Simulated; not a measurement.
**Charge state +1 of H_i (antibonding, by P) in BP (F-43m)**

Aim: the structure, spin and electronic states of H_i (antibonding, by P) in BP (F-43m) with charge +1. The model is a cell of 54 host atoms with 1 H put in.

Main program and level: unnamed code; plane-wave PAW DFT, PBE; relaxation and single points of a defect supercell at fixed charge in a uniform background.

**1. Set-up**

The cell holds 55 atoms: 27 B, 27 P and 1 H. Its edges and angles: a = 9.648 Å, b = 9.648 Å, c = 9.648 Å, α = 60.0°, β = 60.0°, γ = 60.0°. It derives from BP (space group F-43m). Nearest the centre at fractional (0.189, 0.523, 0.523): H55 at 0.00 Å, P10 at 1.44 Å, B17 at 2.01 Å, B29 at 2.01 Å, B33 at 2.01 Å, P46 at 2.21 Å, P8 at 2.21 Å, P4 at 2.21 Å. The cell carries charge +1.

Known beforehand: the electronic dielectric constant, 9.31, and the static one, 9.42, computed on the host (DFPT, PBEsol, on the r2SCAN cell), and a cell off the functional's own equilibrium shifts the ionic part.

The cell's shortest repeat is 9.6 Å.

**2. Geometry, PBE**

Each atom starts 0.05 Å or so off its site in a random direction: a symmetric start keeps its symmetry, and would miss off-centre moves and Jahn–Teller distortions. Forces are taken at the zone centre alone. The cell holds 1 electron fewer than the neutral one, with a uniform background that keeps it neutral on the whole.

File qp1.relax_smeared/input.yaml:

```yaml
crystal:
  lattice:
    - [0.0, 6.82214757, 6.82214757]
    - [6.82214757, 0.0, 6.82214757]
    - [6.82214757, 6.82214757, 0.0]
  atoms:
    - { symbol: B, position: [0.0, 0.0, 0.0] }
    - { symbol: P, position: [0.25, 0.25, 0.25] }
    - { symbol: B, position: [0.0, 0.0, 0.33333333] }
    - { symbol: P, position: [0.25, 0.25, 0.58333333] }
    - { symbol: B, position: [0.0, 0.0, 0.66666667] }
    - { symbol: P, position: [0.25, 0.25, 0.91666667] }
    - { symbol: B, position: [0.0, 0.33333333, 0.0] }
    - { symbol: P, position: [0.25, 0.58333333, 0.25] }
    - { symbol: B, position: [0.0, 0.33333333, 0.33333333] }
    - { symbol: P, position: [0.25, 0.58333333, 0.58333333] }
    - { symbol: B, position: [0.0, 0.33333333, 0.66666667] }
    - { symbol: P, position: [0.25, 0.58333333, 0.91666667] }
    - { symbol: B, position: [0.0, 0.66666667, 0.0] }
    - { symbol: P, position: [0.25, 0.91666667, 0.25] }
    - { symbol: B, position: [0.0, 0.66666667, 0.33333333] }
    - { symbol: P, position: [0.25, 0.91666667, 0.58333333] }
    - { symbol: B, position: [0.0, 0.66666667, 0.66666667] }
    - { symbol: P, position: [0.25, 0.91666667, 0.91666667] }
    - { symbol: B, position: [0.33333333, 0.0, 0.0] }
    - { symbol: P, position: [0.58333333, 0.25, 0.25] }
    - { symbol: B, position: [0.33333333, 0.0, 0.33333333] }
    - { symbol: P, position: [0.58333333, 0.25, 0.58333333] }
    - { symbol: B, position: [0.33333333, 0.0, 0.66666667] }
    - { symbol: P, position: [0.58333333, 0.25, 0.91666667] }
    - { symbol: B, position: [0.33333333, 0.33333333, 0.0] }
    - { symbol: P, position: [0.58333333, 0.58333333, 0.25] }
    - { symbol: B, position: [0.33333333, 0.33333333, 0.33333333] }
    - { symbol: P, position: [0.58333333, 0.58333333, 0.58333333] }
    - { symbol: B, position: [0.33333333, 0.33333333, 0.66666667] }
    - { symbol: P, position: [0.58333333, 0.58333333, 0.91666667] }
    - { symbol: B, position: [0.33333333, 0.66666667, 0.0] }
    - { symbol: P, position: [0.58333333, 0.91666667, 0.25] }
    - { symbol: B, position: [0.33333333, 0.66666667, 0.33333333] }
    - { symbol: P, position: [0.58333333, 0.91666667, 0.58333333] }
    - { symbol: B, position: [0.33333333, 0.66666667, 0.66666667] }
    - { symbol: P, position: [0.58333333, 0.91666667, 0.91666667] }
    - { symbol: B, position: [0.66666667, 0.0, 0.0] }
    - { symbol: P, position: [0.91666667, 0.25, 0.25] }
    - { symbol: B, position: [0.66666667, 0.0, 0.33333333] }
    - { symbol: P, position: [0.91666667, 0.25, 0.58333333] }
    - { symbol: B, position: [0.66666667, 0.0, 0.66666667] }
    - { symbol: P, position: [0.91666667, 0.25, 0.91666667] }
    - { symbol: B, position: [0.66666667, 0.33333333, 0.0] }
    - { symbol: P, position: [0.91666667, 0.58333333, 0.25] }
    - { symbol: B, position: [0.66666667, 0.33333333, 0.33333333] }
    - { symbol: P, position: [0.91666667, 0.58333333, 0.58333333] }
    - { symbol: B, position: [0.66666667, 0.33333333, 0.66666667] }
    - { symbol: P, position: [0.91666667, 0.58333333, 0.91666667] }
    - { symbol: B, position: [0.66666667, 0.66666667, 0.0] }
    - { symbol: P, position: [0.91666667, 0.91666667, 0.25] }
    - { symbol: B, position: [0.66666667, 0.66666667, 0.33333333] }
    - { symbol: P, position: [0.91666667, 0.91666667, 0.58333333] }
    - { symbol: B, position: [0.66666667, 0.66666667, 0.66666667] }
    - { symbol: P, position: [0.91666667, 0.91666667, 0.91666667] }
    - { symbol: H, position: [0.189277, 0.522611, 0.522611] }
  host:
    repeats: [3, 3, 3]
    atoms:
      - { symbol: B, position: [0.0, 0.0, 0.0] }
      - { symbol: P, position: [0.75, 0.75, 0.75] }
total_charge: 1
basis:
  ecutwfc: 420
  xc_grid: 2
hamiltonian:
  xc: pbe
  pseudopotentials: { kind: paw, paw: { folder: soft_1 } }
kpoints:
  mp_grid: { grid: [1, 1, 1] }
scf:
  occupations: { method: fermi_dirac, width: 0.01 }
  max_iter: 80
output:
  forces: true
  charged_corrections:
    epsilon: 9.31
    static_epsilon: 9.42
    defect_position: [0.189277, 0.522611, 0.522611]
relax:
  f_tol: 0.01
  max_steps: 80
  random_displacement: { amplitude: 0.05, seed: 8337 }
checkpoint:
  write: "../qp1.relax_smeared.run"
  compress: false
  write_wavefunctions: true
  write_every: 100000
```

Command:

```sh
$ dft run input.yaml --threads 4 --pin off --max-ram 7536MiB --backend cpu --events-out ev --progress --plain --runs-dir out
```

Numbers of over 12 decimals in the logs are rounded to 6 here.

Output:

```text
[... repeated set-up lines and file paths are left out, and long positions are rounded to six places ...]
Engine: dft, aarch64-unknown-linux-gnu
Pseudopotentials: kind: paw
Pseudopotential: B, paw, valence charge 3, recommended cutoff 420 eV (normal), soft_1/B.paw
Pseudopotential: P, paw, valence charge 5, recommended cutoff 420 eV (normal), soft_1/P.paw
Pseudopotential: H, paw, valence charge 1, recommended cutoff 420 eV (normal), soft_1/H.paw
Functional definition: PBE
  parameter kappa = 0.804
  parameter beta = 0.066725
  exchange = pbe_x(kappa = kappa, mu = beta*pi^2/3)
  correlation = pbe_c(beta = beta)
Crystal: 55 atoms, lattice volume = 635.029 Å³
Basis set: ecut = 420 eV, 12339 PW (Γ), exchange–correlation on 144×144×144 points (8 copies of the dense FFT grid, shifted against one another)
Bands: 163, of which v1, the nominal top of the filled ones, is band 108 counted from 1 (107 counted from 0)
Symmetry: 1 space group operations
k-points: 1
Non-local potential: B, projectors of the file, l = 0: 2, l = 1: 2, l = 2: 1
Non-local potential: P, projectors of the file, l = 0: 2, l = 1: 2, l = 2: 1
Non-local potential: H, projectors of the file, l = 0: 2, l = 1: 1
PAW form: soft (Blöchl's): semilocal exchange-correlation on the pseudo side does not see the compensation charge
PAW one-centre angular grid: B, 110 points (default); XC on 64 Gauss nodes
PAW one-centre angular grid: P, 110 points (default); XC on 64 Gauss nodes
PAW one-centre angular grid: H, 110 points (default); XC on 64 Gauss nodes
Initial density: superposition of atomic densities (chi_scale 0.1, normalization cell, long waves kept (reshape's long-wave potential 0.01 eV rms))
Initial wavefunctions: pseudopotential atomic-orbital guess
Functional: x = pbe(κ = 0.804, μ = 0.219515), c = pbe(β = 0.066725)
SCF iter   1: F=—  HF=-24661.558240 eV  |F-HF|=—  |Δ(HF+E_count)|=         —  Δρ=9.64e-2  dr2=6.66e1  ethr=3.10e-3  ⟨swp⟩=7.0  Hψ=823  notcnv=0  defer=4
preconditioner: auto → Resta (q_TF=auto, 2.279 Å⁻¹)  ε∞=5.3  [insulator: Δε(μ)=0.123 eV  Ē_g=10.397 eV  σ=0.010 eV  W_gap=1.00  n_scr=136 (ndim 8)  ℏωp=21.7 eV  f_vac=0.000  D(μ)=0.85/eV (n_scr^D=0)  ε∞_Penn≈5.3]
SCF iter   2: F=—  HF=-24645.513395 eV  |F-HF|=—  |Δ(HF+E_count)|=    1.60e1  Δρ=4.89e-2  dr2=1.68e1  ethr=3.10e-3  ⟨swp⟩=3.0  Hψ=303  notcnv=0  defer=48
SCF iter   3: F=—  HF=-24640.433065 eV  |F-HF|=—  |Δ(HF+E_count)|=    5.08e0  Δρ=1.15e-2  dr2=1.69e0  ethr=3.10e-3  ⟨swp⟩=2.0  Hψ=230  notcnv=0  defer=48
SCF iter   4: F=—  HF=-24640.506178 eV  |F-HF|=—  |Δ(HF+E_count)|=   7.31e-2  Δρ=7.44e-3  dr2=8.13e-1  ethr=7.81e-4  ⟨swp⟩=2.0  Hψ=189  notcnv=0  defer=48
SCF iter   5: F=—  HF=-24640.481329 eV  |F-HF|=—  |Δ(HF+E_count)|=   2.48e-2  Δρ=4.54e-3  dr2=3.34e-1  ethr=3.76e-4  ⟨swp⟩=2.0  Hψ=124  notcnv=0  defer=48
SCF iter   6: F=—  HF=-24640.465087 eV  |F-HF|=—  |Δ(HF+E_count)|=   1.62e-2  Δρ=2.28e-3  dr2=8.78e-2  ethr=1.54e-4  ⟨swp⟩=2.0  Hψ=116  notcnv=0  defer=48
SCF iter   7: F=—  HF=-24640.460052 eV  |F-HF|=—  |Δ(HF+E_count)|=   5.04e-3  Δρ=2.98e-4  dr2=7.85e-4  ethr=4.06e-5  ⟨swp⟩=2.0  Hψ=125  notcnv=0  defer=48
SCF iter   8: F=—  HF=-24640.460624 eV  |F-HF|=—  |Δ(HF+E_count)|=   5.72e-4  Δρ=1.22e-4  dr2=1.36e-4  ethr=3.64e-7  ⟨swp⟩=2.0  Hψ=276  notcnv=0  defer=48
SCF iter   9: F=—  HF=-24640.460597 eV  |F-HF|=—  |Δ(HF+E_count)|=   2.73e-5  Δρ=4.81e-5  dr2=2.69e-5  ethr=6.31e-8  ⟨swp⟩=2.0  Hψ=208  notcnv=0  defer=48
SCF iter  10: F=-24640.460594 eV  HF=-24640.460595 eV  |F-HF|=4.81e-7  |Δ(HF+E_count)|=   2.01e-6  Δρ=7.31e-6  dr2=6.97e-7  ethr=1.16e-9  ⟨swp⟩=3.0  Hψ=501  notcnv=0
SCF 1 converged in 10 iterations: F = -24640.460594 eV  dr2 = 6.97e-7
  greatest PAW one-centre occupation: 0.757 electrons in one spin orbital (limit 2), on the P atom at site 7 (counted from 0), in its partial waves of l = 0
relax step   1: F+E_penalty+E_count = -24640.46059432 eV  Δ(F+E_penalty+E_count) = +0.000e0 eV  max|allowed force component| = 1.791e0 eV/Å  Δτ_max = 0.0000 Å  (10 SCF iters, dr2 threshold 2.50e-6 eV, accepted)
[... the SCF cycles and remarks between the steps are left out from here to the last step ...]
relax step   2: F+E_penalty+E_count = -24641.90212887 eV  Δ(F+E_penalty+E_count) = -1.442e0 eV  max|allowed force component| = 9.225e-1 eV/Å  Δτ_max = 0.1924 Å  (5 SCF iters, dr2 threshold 1.00e-4 eV, accepted)
relax step   3: F+E_penalty+E_count = -24642.37677651 eV  Δ(F+E_penalty+E_count) = -4.746e-1 eV  max|allowed force component| = 5.638e-1 eV/Å  Δτ_max = 0.2000 Å  (5 SCF iters, dr2 threshold 5.32e-5 eV, accepted)
relax step   4: F+E_penalty+E_count = -24642.72780971 eV  Δ(F+E_penalty+E_count) = -3.510e-1 eV  max|allowed force component| = 5.858e-1 eV/Å  Δτ_max = 0.2000 Å  (5 SCF iters, dr2 threshold 8.43e-5 eV, accepted)
relax step   5: F+E_penalty+E_count = -24642.77184122 eV  Δ(F+E_penalty+E_count) = -4.403e-2 eV  max|allowed force component| = 3.855e-1 eV/Å  Δτ_max = 0.1161 Å  (5 SCF iters, dr2 threshold 1.00e-4 eV, accepted)
relax step   6: F+E_penalty+E_count = -24642.79896564 eV  Δ(F+E_penalty+E_count) = -2.712e-2 eV  max|allowed force component| = 1.538e-1 eV/Å  Δτ_max = 0.0417 Å  (4 SCF iters, dr2 threshold 6.43e-5 eV, accepted)
relax step   7: F+E_penalty+E_count = -24642.81652246 eV  Δ(F+E_penalty+E_count) = -1.756e-2 eV  max|allowed force component| = 7.384e-2 eV/Å  Δτ_max = 0.0350 Å  (5 SCF iters, dr2 threshold 3.77e-6 eV, accepted)
relax step   8: F+E_penalty+E_count = -24642.81868554 eV  Δ(F+E_penalty+E_count) = -2.163e-3 eV  max|allowed force component| = 3.267e-2 eV/Å  Δτ_max = 0.0104 Å  (5 SCF iters, dr2 threshold 8.68e-7 eV, accepted)
relax step   9: F+E_penalty+E_count = -24642.81894408 eV  Δ(F+E_penalty+E_count) = -2.585e-4 eV  max|allowed force component| = 2.643e-2 eV/Å  Δτ_max = 0.0082 Å  (5 SCF iters, dr2 threshold 2.09e-7 eV, accepted)
relax step  10: F+E_penalty+E_count = -24642.81926201 eV  Δ(F+E_penalty+E_count) = -3.179e-4 eV  max|allowed force component| = 1.001e-2 eV/Å  Δτ_max = 0.0051 Å  (5 SCF iters, dr2 threshold 1.37e-7 eV, accepted)
SCF iter   1: F=—  HF=-24642.818940 eV  |F-HF|=—  |Δ(HF+E_count)|=         —  Δρ=6.13e-5  dr2=3.11e-5  ethr=8.09e-8  ⟨swp⟩=4.0  Hψ=382  notcnv=0  defer=48
SCF iter   2: F=—  HF=-24642.819311 eV  |F-HF|=—  |Δ(HF+E_count)|=   3.72e-4  Δρ=2.97e-5  dr2=4.40e-6  ethr=1.44e-8  ⟨swp⟩=2.0  Hψ=190  notcnv=0  defer=48
SCF iter   3: F=—  HF=-24642.819310 eV  |F-HF|=—  |Δ(HF+E_count)|=   9.41e-7  Δρ=7.98e-6  dr2=4.27e-7  ethr=2.04e-9  ⟨swp⟩=3.0  Hψ=222  notcnv=0  defer=48
SCF iter   4: F=-24642.819310 eV  HF=-24642.819310 eV  |F-HF|=9.06e-10  |Δ(HF+E_count)|=   5.62e-8  Δρ=1.72e-6  dr2=1.43e-8  ethr=4.63e-11  ⟨swp⟩=5.0  Hψ=492  notcnv=0
SCF 11 converged in 4 iterations: F = -24642.819310 eV  dr2 = 1.43e-8
relax step  11: F+E_penalty+E_count = -24642.81931043 eV  Δ(F+E_penalty+E_count) = -4.842e-5 eV  max|allowed force component| = 2.303e-3 eV/Å  Δτ_max = 0.0007 Å  (4 SCF iters, accepted)
NSCF: frozen V_eff on 1 k-points
the band table was solved once a step of the walk had ended and its energy, with any forces and stress, was formed, with the checks that follow a solve (989 applications of the Hamiltonian). They found nothing against the state; [...]
SCF converged after 4 iterations
Free energy (F): -24642.819310 eV
Harris-Foulkes:  -24642.819310 eV  (|F-HF|=9.06e-10)
Internal energy: -24642.819310 eV  (E = F + TS)
E sigma→0 (E₀):  -24642.819310 eV
Fermi energy:    9.581811 eV
--- Per-component energies (eV) ---
  E_band       = 607.526702
  E_kinetic    = 3304.882016
  E_local      = -1744.207648  (includes V_loc(G=0)·N_el)
  E_nonlocal   = 1063.621940
  E_hartree    = 496.152324
  E_xc         = -2887.289782
  E_vxc        = -2732.883433  (∫ρ·V_xc dr)
  E_paw        = -17180.222032  (= ΣΔE_a)
  E_vpaw       = -276.190003  (= ΣTr[D̂ρ^β])
  E_aug_tail   = -0.000882  (compensation charges beyond the density's cutoff)
  E_ewald      = -7695.755247
  E_smearing   = -0.000000  (= −TS)
  E_closure    = 0.000000  (closes the sum)
  E_deformation_potential = 16.169899  (in the stress; not in F)
  Σ components = -24642.819310   (vs F -24642.819310, Δ=0.00e0)
--- Forces (eV/Å), atoms counted from 1 ---
  atom   1  B     -0.00003060     0.00033303    -0.00021521
  atom   2  P      0.00072343     0.00050623     0.00125581
  [... 1 atom left out ...]
  atom   4  P      0.00060087     0.00020654     0.00051434
  [... 3 atoms left out ...]
  atom   8  P     -0.00015428    -0.00069078     0.00000278
  [... 1 atom left out ...]
  atom  10  P     -0.00141444    -0.00230450    -0.00166777
  atom  11  B     -0.00108744     0.00062840    -0.00031462
  [... 3 atoms left out ...]
  atom  15  B     -0.00031512    -0.00010064     0.00012025
  [... 1 atom left out ...]
  atom  17  B     -0.00081728     0.00133700     0.00082035
  [... 11 atoms left out ...]
  atom  29  B      0.00086149     0.00046705     0.00084419
  [... 3 atoms left out ...]
  atom  33  B      0.00093216     0.00145637    -0.00048313
  [... 12 atoms left out ...]
  atom  46  P     -0.00000568    -0.00061498    -0.00008945
  [... 8 atoms left out ...]
  atom  55  H      0.00108658     0.00084352     0.00097108
  max |Σ_I F_I| component: 8.86e-5 eV/Å
--- Charged-cell corrections in eV (Makov–Payne, q = +1.000 e, ε = 9.420) ---
  F (periodic)     = -24642.819310  (uncorrected; the corrections below are reported, never added to it)
  E_corr1          = +0.256830  (monopole, q²α_M/2εL)
  F Makov-Payne    = -24642.562480  (F + E_corr1; no measured alignment; for a localised charge, not one spread in a band: unchecked)
  no potential alignment in this run, which stands beside a crystal: run the host's input off dft write-host-input, and read the two finished runs by dft place-levels (neither reads a slab, a wire or a sheet, whose cell leaves a vacuum)
--- Band table (eV) ---
  k-point 0: bands = ["-6.2742", "-4.9752", "-4.3316", "-4.3061", [... 155 left out ...] "15.5445", "16.5407", "17.1110", "17.2420"]
--- Relaxed structure (11 steps of the walk, 11 accepted, 0 SCFs on fresh bases) ---
  F+E_penalty+E_count = -24642.81931043 eV   max|allowed force component| = 2.303e-3 eV/Å
  atoms:
    - { symbol: B, position: [0.001054, 0.000402, 0.001242] }
    - { symbol: P, position: [0.250837, 0.250684, 0.251525] }
    [... 1 atom left out ...]
    - { symbol: P, position: [0.251606, 0.244997, 0.585030] }
    [... 3 atoms left out ...]
    - { symbol: P, position: [0.251613, 0.584196, 0.245836] }
    [... 1 atom left out ...]
    - { symbol: P, position: [0.229719, 0.562304, 0.563143] }
    - { symbol: B, position: [0.001247, 0.333848, 0.669171] }
    [... 3 atoms left out ...]
    - { symbol: B, position: [0.001255, 0.668328, 0.334684] }
    [... 1 atom left out ...]
    - { symbol: B, position: [-0.007996, 0.671388, 0.672222] }
    [... 11 atoms left out ...]
    - { symbol: B, position: [0.338792, 0.324594, 0.672217] }
    [... 3 atoms left out ...]
    - { symbol: B, position: [0.338795, 0.671386, 0.325429] }
    [... 12 atoms left out ...]
    - { symbol: P, position: [0.912411, 0.584198, 0.585039] }
    [... 8 atoms left out ...]
    - { symbol: H, position: [0.167968, 0.500554, 0.501392] }
```

Elapsed: 21 s, on 4 threads of Arm Neoverse V2, shared host; peak memory 0.73 GiB; 74 s of CPU time.

Relaxation path:

```tsv
step	energy less that of the first step (eV)	largest force component (eV/Å)
1	0.0000	1.7911
2	-1.4415	0.9225
3	-1.9162	0.5638
4	-2.2672	0.5858
5	-2.3112	0.3855
6	-2.3384	0.1538
7	-2.3559	0.0738
8	-2.3581	0.0327
9	-2.3583	0.0264
10	-2.3587	0.0100
11	-2.3587	0.0023
```

The atoms that moved most (Å, from the sites as typed, ahead of the random displacement, the mean shift of all atoms taken out):

```tsv
atom	dx	dy	dz	length
H55	-0.296	-0.296	-0.296	0.513
P10	-0.282	-0.282	-0.282	0.488
B35	0.153	0.153	0.153	0.265
B17	0.069	-0.023	-0.023	0.076
B33	-0.023	-0.023	0.069	0.076
B29	-0.023	0.069	-0.023	0.076
P4	-0.023	0.017	-0.023	0.037
P46	0.017	-0.023	-0.023	0.037
```

The largest force component ends at 0.0023 eV/Å, within the tolerance of 0.01 eV/Å. The energy fell by 2.36 eV, counted from the randomly displaced start.

Neighbours of H55 at the end:

```tsv
atom	distance (Å)
P10	1.459
P8	2.013
P4	2.013
P46	2.013
B15	2.275
B11	2.275
B27	2.275
B29	2.331
B33	2.331
B17	2.331
```

Among the bonds that opened: P10–B35 1.97 to 2.72 Å.

(Part 1 of 2 ends here.)

[Logs are printed without paths, hosts, clocks, repeated set-up lines and the standing remarks that a program may print on its own settings, such as how far it seeks lower states.]

[Hosts, paths, dates, database ids (printed as entryN), source tags and the programs' standing remarks are cut or masked in the printed files.]

[A defect's name tells the site on which it was built; relaxed atoms can leave that site.]

[For some hosts the program warned that the k-mesh of the response run may be too coarse for force constants and the static dielectric constant; such warnings are not shown here.]
